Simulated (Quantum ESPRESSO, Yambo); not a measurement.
# CaF2 (Fluorite): Bethe-Salpeter spectra with Yambo, part 2 of 4

Aim: the absorption spectrum of CaF2 (Fluorite) with electron-hole interaction, and what each part of the kernel does.

Quantum ESPRESSO 7.5 and Yambo 5.3.0; PBE and many-body steps on it, plane waves. Known limits of the many-body steps: not at the basis limit; coarse k mesh; bindings not settled in the k mesh.

So far. Step 4 (Screening and self-energy, 4×4×4 mesh, 72 bands …): The gap on the mesh goes from 7.33 eV to 10.23 eV, a correction of +2.89 eV. Step 5 (Empty states on the mesh, 4×4×4 mesh, 21 bands): On this mesh the gap is 7.332 eV.

**7. Excitons**

Light makes an electron and a hole together. The Bethe-Salpeter equation adds their screened attraction and their exchange, in a window of bands around the gap.

This step: Bethe-Salpeter equation on PBE with a scissors shift, plane waves, norm-conserving pseudopotentials.

bse3.in

```
optics
bss
bse
em1s
dipoles
rim_cut
RandQpts= 1000000
RandGvec= 1 RL
Chimod= "HARTREE"
BSKmod= "SEX"
BSEmod= "resonant"
BSSmod= "d"
BSENGexx= 20 Ry
BSENGBlk= 4 Ry
% BSEQptR
 1 | 1 |
%
% BSEBands
 7 | 16 |
%
% BEnRange
 0 | 13 | eV
%
% BDmRange
 0.1 | 0.1 | eV
%
BEnSteps= 131
% BLongDir
 1 | 0 | 0 |
%
% BndsRnXs
 2 | 21 |
%
NGsBlkXs= 4 Ry
% LongDrXs
 1 | 1 | 1 |
%
% KfnQP_E
 2.966 | 1.0 | 1.0 |
%
WRbsWF
FFTGvecs= 32 Ry
```

The run is started by

```sh
OMP_NUM_THREADS=1 mpirun -n 8 yambo -F bse3.in -J bse3 -C bse3 > bse3.log
```

The program printed:

```text
 Yambo, version 5.3.0

 [02] CORE Variables Setup
 =========================

  [... cell, symmetries and grids as in the set-up ...]

  [02.05] Energies & Occupations
  ==============================

  [X] === General ===
  [X] Electronic Temperature                        :  0.000000  0.000000 [eV K]
  [X] Bosonic    Temperature                        :  0.000000  0.000000 [eV K]
  [X] Finite Temperature mode                       : no
  [X] El. density                                   :  0.58914E+24 [cm-3]
  [X] Fermi Level                                   :  3.395673 [eV]

  [X] === Gaps and Widths ===
  [X] Conduction Band Min                           :  7.332258 [eV]
  [X] Valence Band Max                              :  0.000000 [eV]
  [X] Filled Bands                                  :  12
  [X] Empty Bands                                   :  13  21
  [X] Direct Gap                                    :  7.585010 [eV]
  [X] Direct Gap localized at k                     :  1
  [X] Indirect Gap                                  :  7.332258 [eV]
  [X] Indirect Gap between kpts                     :   7   1
  [X] Last valence band width                       :  0.829784 [eV]
  [X] 1st conduction band width                     :  2.070361 [eV]

 [03] Transferred momenta grid and indexing
 ==========================================

 [BZ sampling] Q-grid is User defined and/or read from the database

 IBZ Q-points                                      :   8
 BZ  Q-points                                      :   64

 K/Q-points units:
 rlu = crystal or reduced units; cc = cartesian coordinates; iku = interal k-units

 Q [1]          [rlu]:  0.000000  0.000000  0.000000
 Q [2]          [rlu]:  0.45732E-17  0.45732E-17  0.25000
 Q [3]          [rlu]: -0.91463E-17 -0.91463E-17 -0.50000
 Q [4]          [rlu]:  0.17148E-17  0.25000      0.25000
 Q [5]          [rlu]:  0.35773E-17  0.25000      0.50000
 Q [6]          [rlu]: -0.91463E-17  0.25000     -0.25000
 Q [7]          [rlu]: -0.34296E-17 -0.50000     -0.50000
 Q [8]          [rlu]:  0.250000 -0.500000 -0.250000

  [03.01] X + BSE indexes
  =======================

   [03.01.01] Sigma indexes
   ========================

 [04] Coloumb potential Random Integration (RIM)
 ===============================================

  [04.01] RIM initialization
  ==========================

  * Diagonal components only detected *

  8 x (sBL volume)        :  0.112787 [a.u.]
  sBZ random points       :  1000000
  Points outside the sBZ  :   7968281
  RL volume               :  0.902294 [a.u.]
  Integrated volume       :  0.905885 [a.u.]

  [04.02] RIM integrals
  =====================

  Gamma point sphere radius             :  0.087640 [a.u.]
  Points outside the sphere             :   800476
  [Int_sBZ(q=0) 1/q^2]*(Vol_sBZ)^(-1/3) =:  7.776341
                                 should be <:  7.795600

  Summary of Coulomb integrals for non-metallic bands |Q|[au] RIM/Bare

  Q [1] 0.100000E-4 0.997530 * Q [2] 0.263591 1.070250
  Q [4] 0.304368 1.068537 * Q [6] 0.430442 1.029264
  Q [5] 0.504738 1.023645 * Q [3] 0.527181 1.020007
  Q [7] 0.608736 1.016961 * Q [8] 0.680588 1.014075

 [WARNING] [BS] User bands 7-16 break level degeneracy

 [05] External/Internal QP corrections
 =====================================

 [QP_apply] Action to be applied: USER defined scissor

  [05.01]  QP corrections report
  ==============================

  [K+QP] === General ===
  [K+QP] Electronic Temperature                     :  0.000000  0.000000 [eV K]
  [K+QP] Bosonic    Temperature                     :  0.000000  0.000000 [eV K]
  [K+QP] Finite Temperature mode                    : no
  [K+QP] El. density                                :  0.58914E+24 [cm-3]
  [K+QP] Fermi Level                                :  0.000000 [eV]

  [K+QP] === Gaps and Widths ===
  [K+QP] Conduction Band Min                        :  10.29826 [eV]
  [K+QP] Valence Band Max                           :  0.000000 [eV]
[...]
[K+QP] Indirect Gap                               :  10.29826 [eV]
  [K+QP] Indirect Gap between kpts                  :   7   1
  [K+QP] Last valence band width                    :  0.829784 [eV]
  [K+QP] 1st conduction band width                  :  2.070361 [eV]

  [coarse-grid] Minimum Bare Gap        [ev]:  7.332258
  [coarse-grid] Minimum Gap Correction  [ev]:  2.966000

  Eqp @ K [1]
  -36.03113 -19.85520 -19.08481 -16.96209 -16.96209 -16.96209  -2.09024  -2.09024
   -2.09024  -0.25275  -0.25275  -0.25275  10.29826  12.15604  12.15605  14.19760
   14.19760  14.19760  19.95168  19.95168  19.95169
  Eqp @ K [2]
  -36.01470 -19.96631 -19.25234 -16.98282 -16.98282 -16.71653  -1.83824  -1.83824
   -1.66682  -0.80658  -0.50443  -0.50443  11.59476  12.26423  12.26423  13.81785
   14.06336  14.06336  17.96903  21.16743  21.16744
  Eqp @ K [3]
  -35.99820 -19.98825 -19.50990 -17.00334 -17.00334 -16.46020  -1.49648  -1.49648
   -1.27634  -1.22792  -0.82978  -0.82978  12.36862  12.36862  12.73533  13.73296
   13.93016  13.93017  16.73342  22.80971  22.80972
  Eqp @ K [4]
[...]
13.99724  13.99724  19.40666  20.31725  20.31725
  Eqp @ K [5]
[...]
-1.59219  -0.56758  -0.48121  -0.40075  11.54075  12.69340  12.85730  13.31887
   13.87992  15.35572  17.66995  20.40114  21.31483
  [... 2 further k-points ...]
  Eqp @ K [8]
  -35.98732 -19.84583 -19.84583 -17.06735 -16.62071 -16.62071  -2.23689  -2.11398
   -1.03335  -1.03335  -0.27483  -0.08882  11.43254  12.73021  12.92056  12.92056
   13.86393  17.42052  18.64396  18.64396  18.69467

 [06] Dipoles
 ============

  [06.01] Setup: observables and procedures
  =========================================

  [WARNING] [r,Vnl^pseudo] included in position and velocity dipoles.

  [WARNING] In case H contains other non local terms, these are neglected

 [07] Static Dielectric Matrix
 =============================

 [SLK-Inversion]  Pools        :  2
 [SLK-Inversion]  BLACS grid   :  2  2

 [WR./bse3//ndb.em1s]------------------------------------------------------------
  Brillouin Zone Q/K grids (IBZ/BZ)                :    8   64    8   64
  RL vectors                                       :   893 [WF]
  Coulomb cutoff potential                         : none
  Electronic Temperature                           :  0.000000 [K]
  Bosonic    Temperature                           :  0.000000 [K]
  Static diel. fun.  energies                      : Perdew, Burke & Ernzerhof(X)+Perdew, Burke & Ernzerhof(C)
  wavefunctions                                    : Perdew, Burke & Ernzerhof(X)+Perdew, Burke & Ernzerhof(C)
  Global Gauge                                     : length
  X matrix size                                    :   51
  X band range                                     :   2  21
  X e/h energy range                               : -1.000000 -1.000000 [eV]
  X Time ordering                                  : T
  X Hxc Kernel                                     : HARTREE
  X Drude frequency                                :  0.000000  0.000000
  X poles                                          :  100.0000 [o/o]
  RL vectors in the sum                            :   893
  [r,Vnl] included                                 : yes
  Field direction                                  :  0.577350E-5  0.577350E-5  0.577350E-5
  BZ energy Double Grid                            : no
  BZ energy DbGd points                            : 0
  BZ Q point size factor                           : -1.000000
  X Optical Averaged directions                    : none

 [08] Bethe Salpeter Equation driver
 ===================================

  [08.01] Bethe Salpeter Equation @q1
  ===================================

   [08.01.01] Transition pre-analysis @q1
   ======================================

   [08.01.02] Transition Groups build-up @q1
   =========================================

   [BSK] Transition groups (total):   32
   [BSK] Size (resonant):  1536
   [BSK]         (total):  1536
   [BSK] N. of matrices :  1

   [08.01.03] Loading Dipoles @q1
   ==============================

   [08.01.04] Independent Particles properties @q1
   ===============================================

   ==========================================================

   [BSE] Exchange components :   459
   [BSE] Correlation components :   51  229

    [08.01.05.01] Screened interaction header I/O
    =============================================

    [08.01.05.02] Main kernel loop
    ==============================

    [08.01.05.03] Wave-Function Phases
    ==================================

    [BSE] WF phases found       :  20.02604 [o/o]

   [08.01.06] BSE solver(s) @q1
   ============================

   [SLK-Digonalization]  Pools        :  2
   [SLK-Digonalization]  BLACS grid   :  2  2

   [08.01.07] Diago Solver @q1
   ===========================

 [11] Game Over & Game summary
```

8 MPI ranks of Arm Neoverse V2, shared host.

Numbers from this step:

| Property | Result |
| --- | --- |
| transitions in the window | 1536 |
| direct gap of the transition levels | 10.55 eV |
| lowest state | 8.985 eV |
| first strong exciton (over a fiftieth of the strongest listed) | 8.985 eV |
| binding of the lowest state below the direct gap | 1.566 eV |
| Coulomb term of one mesh cell | 1.494 eV |

The binding is 1.0 times the screened Coulomb term of one mesh cell (1.49 eV), so it is not shown settled.

The lowest state lies at 8.985 eV, 1.566 eV under the direct gap.

Lines within 3 meV are set at the lowest of them, and the highest group, which the list may cut short, is left out. Exciton lines, with heights relative to the strongest:

| position (eV) | lines merged | strength, relative |
| --- | --- | --- |
| 8.985 | 3 | 64 |
| 9.052 | 2 | 0.0 |
| 9.089 | 3 | 0.0 |
| 9.214 | 3 | 0.0 |
| 9.702 | 3 | 0.0 |
| 9.752 | 1 | 0.0 |
| 9.806 | 3 | 35 |
| 9.907 | 3 | 100 |
| 9.932 | 2 | 0.0 |

The ε₂ has structure finer than the step of the table below, so its rows give means over 0.5 eV, whole bins alone (the curve runs from 0 to 13 eV). Peaks (eV: height): BSE 9.00: 6.82, 9.90: 12.6, 10.50: 4.05; no electron-hole interaction 12.10: 2.78, 12.80: 4.29.

Field along x; broadening 0.1 eV; transition window only. Limits: finite bands, cutoff and mesh; coarse k mesh; exciton not shown settled in the k mesh. The ε₂ by photon energy; means over each step:

| photon energy (eV) | BSE | no electron-hole interaction |
| --- | --- | --- |
| 0.5 | 0.00349 | 0.00194 |
| 1.0 | 0.00389 | 0.00210 |
| 1.5 | 0.00437 | 0.00228 |
| 2.0 | 0.00494 | 0.00249 |
| 2.5 | 0.00563 | 0.00273 |
| 3.0 | 0.00648 | 0.00301 |
| 3.5 | 0.00755 | 0.00333 |
| 4.0 | 0.00891 | 0.00370 |
| 4.5 | 0.0107 | 0.00414 |
| 5.0 | 0.0131 | 0.00467 |
| 5.5 | 0.0163 | 0.00531 |
| 6.0 | 0.0211 | 0.00609 |
| 6.5 | 0.0285 | 0.00706 |
| 7.0 | 0.0410 | 0.00830 |
| 7.5 | 0.0652 | 0.00991 |
| 8.0 | 0.127 | 0.0121 |
| 8.5 | 0.486 | 0.0151 |
| 9.0 | 3.40 | 0.0198 |
| 9.5 | 2.11 | 0.0282 |
| 10.0 | 6.33 | 0.0548 |
| 10.5 | 2.39 | 0.305 |
| 11.0 | 1.34 | 0.119 |
| 11.5 | 1.16 | 0.208 |
| 12.0 | 0.744 | 1.45 |
| 12.5 | 0.603 | 2.13 |

The program warns that the window of bands cuts a degenerate level, which breaks the symmetry of states and spectrum.

**8. Triplet (no exchange term)**

bse4.in, as its differences from bse3.in of step 7:

```diff
@@ -12,3 +12,3 @@
 BSSmod= "d"
-BSENGexx= 20 Ry
+BSENGexx= 1 RL
 BSENGBlk= 4 Ry
```

The run is started by

```sh
OMP_NUM_THREADS=1 mpirun -n 8 yambo -F bse4.in -J bse4,bse3_W -C bse4 > bse4.log
```

The program printed:

```text
 Yambo, version 5.3.0

 [02] CORE Variables Setup
 =========================

  [... cell, symmetries and grids as in the set-up ...]

  [02.05] Energies & Occupations
  ==============================

  [X] === General ===
  [X] Electronic Temperature                        :  0.000000  0.000000 [eV K]
  [X] Bosonic    Temperature                        :  0.000000  0.000000 [eV K]
  [X] Finite Temperature mode                       : no
  [X] El. density                                   :  0.58914E+24 [cm-3]
  [X] Fermi Level                                   :  3.395673 [eV]

  [X] === Gaps and Widths ===
  [X] Conduction Band Min                           :  7.332258 [eV]
  [X] Valence Band Max                              :  0.000000 [eV]
  [X] Filled Bands                                  :  12
  [X] Empty Bands                                   :  13  21
  [X] Direct Gap                                    :  7.585010 [eV]
  [X] Direct Gap localized at k                     :  1
  [X] Indirect Gap                                  :  7.332258 [eV]
  [X] Indirect Gap between kpts                     :   7   1
  [X] Last valence band width                       :  0.829784 [eV]
  [X] 1st conduction band width                     :  2.070361 [eV]

 [03] Transferred momenta grid and indexing
 ==========================================

 IBZ Q-points                                      :   8
 BZ  Q-points                                      :   64

 K/Q-points units:
 rlu = crystal or reduced units; cc = cartesian coordinates; iku = interal k-units

 Q [1]          [rlu]:  0.000000  0.000000  0.000000
 Q [2]          [rlu]:  0.45732E-17  0.45732E-17  0.25000
 Q [3]          [rlu]: -0.91463E-17 -0.91463E-17 -0.50000
[...]
[K+QP] Direct Gap localized at k                  :  1
  [K+QP] Indirect Gap                               :  10.29826 [eV]
  [K+QP] Indirect Gap between kpts                  :   7   1
  [K+QP] Last valence band width                    :  0.829784 [eV]
  [K+QP] 1st conduction band width                  :  2.070361 [eV]

  [coarse-grid] Minimum Bare Gap        [ev]:  7.332258
  [coarse-grid] Minimum Gap Correction  [ev]:  2.966000

  Eqp @ K [1]
  -36.03113 -19.85520 -19.08481 -16.96209 -16.96209 -16.96209  -2.09024  -2.09024
   -2.09024  -0.25275  -0.25275  -0.25275  10.29826  12.15604  12.15605  14.19760
   14.19760  14.19760  19.95168  19.95168  19.95169
  Eqp @ K [2]
  -36.01470 -19.96631 -19.25234 -16.98282 -16.98282 -16.71653  -1.83824  -1.83824
[...]
14.06336  14.06336  17.96903  21.16743  21.16744
  Eqp @ K [3]
[...]
13.93016  13.93017  16.73342  22.80971  22.80972
  Eqp @ K [4]
[...]
13.99724  13.99724  19.40666  20.31725  20.31725
  Eqp @ K [5]
[...]
13.87992  15.35572  17.66995  20.40114  21.31483
  [... 2 further k-points ...]
  Eqp @ K [8]
  -35.98732 -19.84583 -19.84583 -17.06735 -16.62071 -16.62071  -2.23689  -2.11398
   -1.03335  -1.03335  -0.27483  -0.08882  11.43254  12.73021  12.92056  12.92056
   13.86393  17.42052  18.64396  18.64396  18.69467

 [06] Dipoles
 ============

  [06.01] Setup: observables and procedures
  =========================================

  [WARNING] [r,Vnl^pseudo] included in position and velocity dipoles.

  [WARNING] In case H contains other non local terms, these are neglected

 [07] Static Dielectric Matrix
 =============================

    [08.01.05.02] Main kernel loop
    ==============================

    [08.01.05.03] Wave-Function Phases
    ==================================

    [BSE] WF phases found       :  20.02604 [o/o]

   [08.01.06] BSE solver(s) @q1
   ============================

   [SLK-Digonalization]  Pools        :  2
   [SLK-Digonalization]  BLACS grid   :  2  2

   [08.01.07] Diago Solver @q1
   ===========================

 [11] Game Over & Game summary
```

Hardware: 8 MPI ranks.

The lowest triplet lies at 8.866 eV; without spin-orbit coupling triplets are dark, so no spectrum is read.

The program warns that the window of bands cuts a degenerate level, which breaks the symmetry of states and spectrum.

**9. Empty states on the mesh, 6×6×6 mesh, 21 bands**

This step: Quantum ESPRESSO 7.5; DFT, PBE, plane waves, norm-conserving pseudopotentials.

pw.in

```
&control
  calculation = 'nscf'
  prefix = 'x'
  outdir = 'o'
  pseudo_dir = 'pseudo'
/
&system
  ibrav = 0
  nat = 3
  ntyp = 2
  ecutwfc = 72.0
  nbnd = 21
  force_symmorphic = .true.
/
&electrons
  conv_thr = 1e-9
  electron_maxstep = 80
  diago_full_acc = .true.
  diago_thr_init = 5e-6
/
ATOMIC_SPECIES
  Ca 40.078 Ca.upf
  F 18.998 F.upf
CELL_PARAMETERS angstrom
  0.0000000000 2.7310000000 2.7310000000
  2.7310000000 0.0000000000 2.7310000000
  2.7310000000 2.7310000000 -0.0000000000
ATOMIC_POSITIONS crystal
  Ca 0.0000000000 0.0000000000 0.0000000000
  F 0.2500000000 0.2500000000 0.2500000000
  F 0.7500000000 0.7500000000 0.7500000000
K_POINTS automatic
  6 6 6 0 0 0
```

The run is started by

```sh
OMP_NUM_THREADS=1 mpirun -n 8 pw.x -nk 4 -in pw.in > pw.out
```

The program printed:

```text
[banner, memory and clock lines left out]
Program PWSCF v.7.5 starts

     Atomic positions and unit cell read from directory:
     o/x.save/

     Message from routine setup:
     using ibrav=0 with symmetry is DISCOURAGED, use correct ibrav instead

     bravais-lattice index     =            0
     lattice parameter (alat)  =       7.2985  a.u.
     unit-cell volume          =     274.9107 (a.u.)^3
     number of atoms/cell      =            3
     number of atomic types    =            2
     number of electrons       =        24.00
[...]
-32.6273 -16.5253 -15.7617 -13.5768 -13.5768 -13.4458   1.4256   1.4256
     1.5191   2.8469   3.0208   3.0208  11.3978  12.6401  12.6401  14.3921
    14.5600  14.5600  19.2560  20.9584  20.9584

          k = 0.2357 0.2357-0.2357 (  2824 PWs)   bands (ev):

   -32.6108 -16.5952 -15.9723 -13.5974 -13.5974 -13.1934   1.7080   1.7080
     1.9335   2.3614   2.7471   2.7471  12.5975  12.7468  12.7468  14.2079
    14.4263  14.4263  17.6844  22.3294  22.3294

          k =-0.3536-0.3536 0.3536 (  2824 PWs)   bands (ev):

     [... further k-points ...]

     highest occupied, lowest unoccupied level (ev):     3.3957   10.7279

     XML data file, pseudopotentials, collected wavefunctions
```

Run time: 1.5 s. Hardware: 8 MPI ranks; peak memory 0.05 GiB; 11 s of CPU time.

This step gave:

```yaml
gap: 7.332 eV
k_of_the_valence_top: 0, -0.5, -0.5
k_of_the_conduction_bottom: 0, 0, 0
least_direct_gap: 7.585 eV
k_points_computed: 16
lowest_point_of_the_top_converged_band_above_the_valence_top: 16.66 eV
```

On this mesh the gap is 7.332 eV.

**10. Conversion and set-up**

This step: Yambo 5.3.0; conversion and set-up on PBE, plane waves, norm-conserving pseudopotentials.

The run is started by

```sh
(cd o/x.save; p2y > p2y.log; mv SAVE ../..); yambo > setup.log
```

The program printed:

```text
 Yambo, version 5.3.0

 [02] CORE Variables Setup
 =========================

  [02.01] Unit cells
  ==================

  Cell kind             :  FCC
  Atoms in the cell     :  Ca  F
  number of Ca atoms    :  1
  number of F  atoms    :  2

  List of atomic masses
  Mass of Ca    :  40.07800
  Mass of F     :  18.99800

  List of atomic coordinates    : [cc]
  Ca1       :  0.000000  0.000000  0.000000  order 1
  F1       :  2.580421  2.580421  2.580421  order 2
  F2       :  7.741263  7.741263  7.741263  order 3

  Alat factors          :  5.160842  5.160842  5.160842 [a.u.]
[...]
Q [ 1]         [rlu]:  0.000000  0.000000  0.000000
 Q [ 2]         [rlu]:  0.65164E-17  0.65164E-17  0.16667
 Q [ 3]         [rlu]:  0.13033E-16  0.13033E-16  0.33333
[...]
Q [ 8]         [rlu]: -0.91463E-17  0.16667     -0.33333
 Q [ 9]         [rlu]: -0.13033E-16  0.16667     -0.16667
 Q [10]         [rlu]:  0.22864E-17  0.33333      0.33333
     [... 4 further rows ...]
 Q [15]         [rlu]:  0.166667  0.333333 -0.333333
 Q [16]         [rlu]:  0.166667 -0.500000 -0.333333

  [03.01] X indexes
  =================

   [03.01.01] Sigma indexes
   ========================

 [06] Game Over & Game summary
```

(Part 2 of 4 ends here.)

[Paths, hosts, dates, memory and timing lines, banners, echoed tables and standing remarks are left out of the program output.]

[Logs are printed without paths, hosts, clocks, repeated set-up lines and the standing remarks that a program may print on its own settings, such as how far it seeks lower states.]

[Runs of the session that timed out or met a known fault of the program may be left out.]

[Hosts, paths, dates, database ids (printed as entryN), source tags and the programs' standing remarks are cut or masked in the printed files.]
